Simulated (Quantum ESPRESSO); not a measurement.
The system is CsH, space group Fm-3m.

It takes space group Fm-3m (No. 225, cubic). Conventional cell: a = 6.094 Å, b = 6.094 Å, c = 6.094 Å, α = 90.00°, β = 90.00°, γ = 90.00°. Nearest to Cs lie 6 H at 3.05 Å. H has 6 Cs at 3.05 Å nearest. Farther neighbours are not listed.

```
Cs H
1.0
    -3.04714    0.00000    3.04714
     0.00000    3.04714    3.04714
    -3.04714    3.04714    0.00000
Cs H
1 1
Direct
  0.00000 0.00000 0.00000
  0.50000 0.50000 0.50000
```

Computed with Quantum ESPRESSO 7.5: DFT LDA, scalar-relativistic, plane waves, PseudoDojo norm-conserving pseudopotentials. Run with cutoff 74 Ry, 6×6×6 k-mesh, fixed occupations, 3×3×3 q-mesh, acoustic sum rule “simple”.

Matdyn.x, sum rule simple.

The database entry behind the starting cell differs from later determinations by our own check (0.1 to 0.3 % short, probably kX units), so it need not match the best structure at ambient conditions.

Give the phonon branches at this level of theory.

With 2 atoms in the cell there are 6 branches, three of them acoustic and zero at Γ. The masses differ by a factor of 131.9 (Cs against H): the 3 top branches, three for each H, split off, and on this path no mode lies between 64 and 452 cm⁻¹. The highest branch reaches 748 cm⁻¹ on this path, at L. No branch goes imaginary on this path.

Matdyn.x, sum rule simple. The phonon branches at the labelled points (cm⁻¹):

| point | branch 1 | branch 2 | branch 3 | branch 4 | branch 5 | branch 6 |
| --- | --- | --- | --- | --- | --- | --- |
| Γ | 0 | 0 | 0 | 452 | 452 | 724 |
| halfway | 20 | 20 | 58 | 473 | 473 | 696 |
| X | 32 | 32 | 61 | 473 | 473 | 487 |
| halfway | 35 | 40 | 59 | 489 | 494 | 509 |
| U | 40 | 51 | 54 | 507 | 523 | 587 |
| jump to K | 40 | 51 | 54 | 507 | 523 | 587 |
| halfway | 27 | 39 | 54 | 492 | 534 | 725 |
| Γ | 0 | 0 | 0 | 452 | 452 | 724 |
| halfway | 33 | 33 | 45 | 511 | 511 | 728 |
| L | 42 | 42 | 64 | 577 | 577 | 748 |
| halfway | 42 | 47 | 60 | 545 | 551 | 673 |
| W | 48 | 49 | 49 | 507 | 507 | 605 |
| halfway | 38 | 43 | 57 | 489 | 498 | 543 |
| X | 32 | 32 | 61 | 473 | 473 | 487 |

The phonon branches as a text plot (rows in cm⁻¹):

```
    732 |******                **********************
    701 |      *             **                      *
    670 |       *           *                         *
    639 |                 **                           *
    608 |        *                                      ****
    577 |         *      *                      *****       *
    545 |          *    * *******             **     ***     *
    514 |           *  ********* *          **         ********
    483 |     ***********       ****     ***                 ****
    452 |*****                     ******
    421 |
    390 |
    358 |
    327 |
    296 |
    265 |
    234 |
    203 |
    171 |
    140 |
    109 |
     78 |        ***                             ****
     47 |   *****   ****************      ***********************
     16 |***********            ************
         Γ           X  U|K            Γ         L        W     X
```

Measured cost of this study's runs, whether or not they are used above (LDA, CsH, 2 atoms, k-mesh 6×6×6, cutoff 74 Ry), on shared hosts:

| program | run | q-mesh | hardware | wall time |
| --- | --- | --- | --- | --- |
| Quantum ESPRESSO's pw.x | SCF | – | 2 MPI ranks of Intel Xeon Platinum 8559C (Emerald Rapids) | 7.5 s |
| Quantum ESPRESSO's ph.x | phonons by linear response | 3×3×3 | 2 MPI ranks of Intel Xeon Platinum 8559C (Emerald Rapids) | 10 min |
| Quantum ESPRESSO's matdyn.x | phonon dispersion | 3×3×3 | 1 thread of Intel Xeon Platinum 8559C (Emerald Rapids) | 0.77 s |

Each time is that of one step. Some steps read the files of earlier runs, which need not all be listed here.

[Host names and launcher messages were left out of these logs when they were recorded.]

[Logs are printed without paths, hosts, clocks, repeated set-up lines and the standing remarks that a program may print on its own settings, such as how far it seeks lower states.]

[Hosts, paths, dates, database ids (printed as entryN), source tags and the programs' standing remarks are cut or masked in the printed files.]
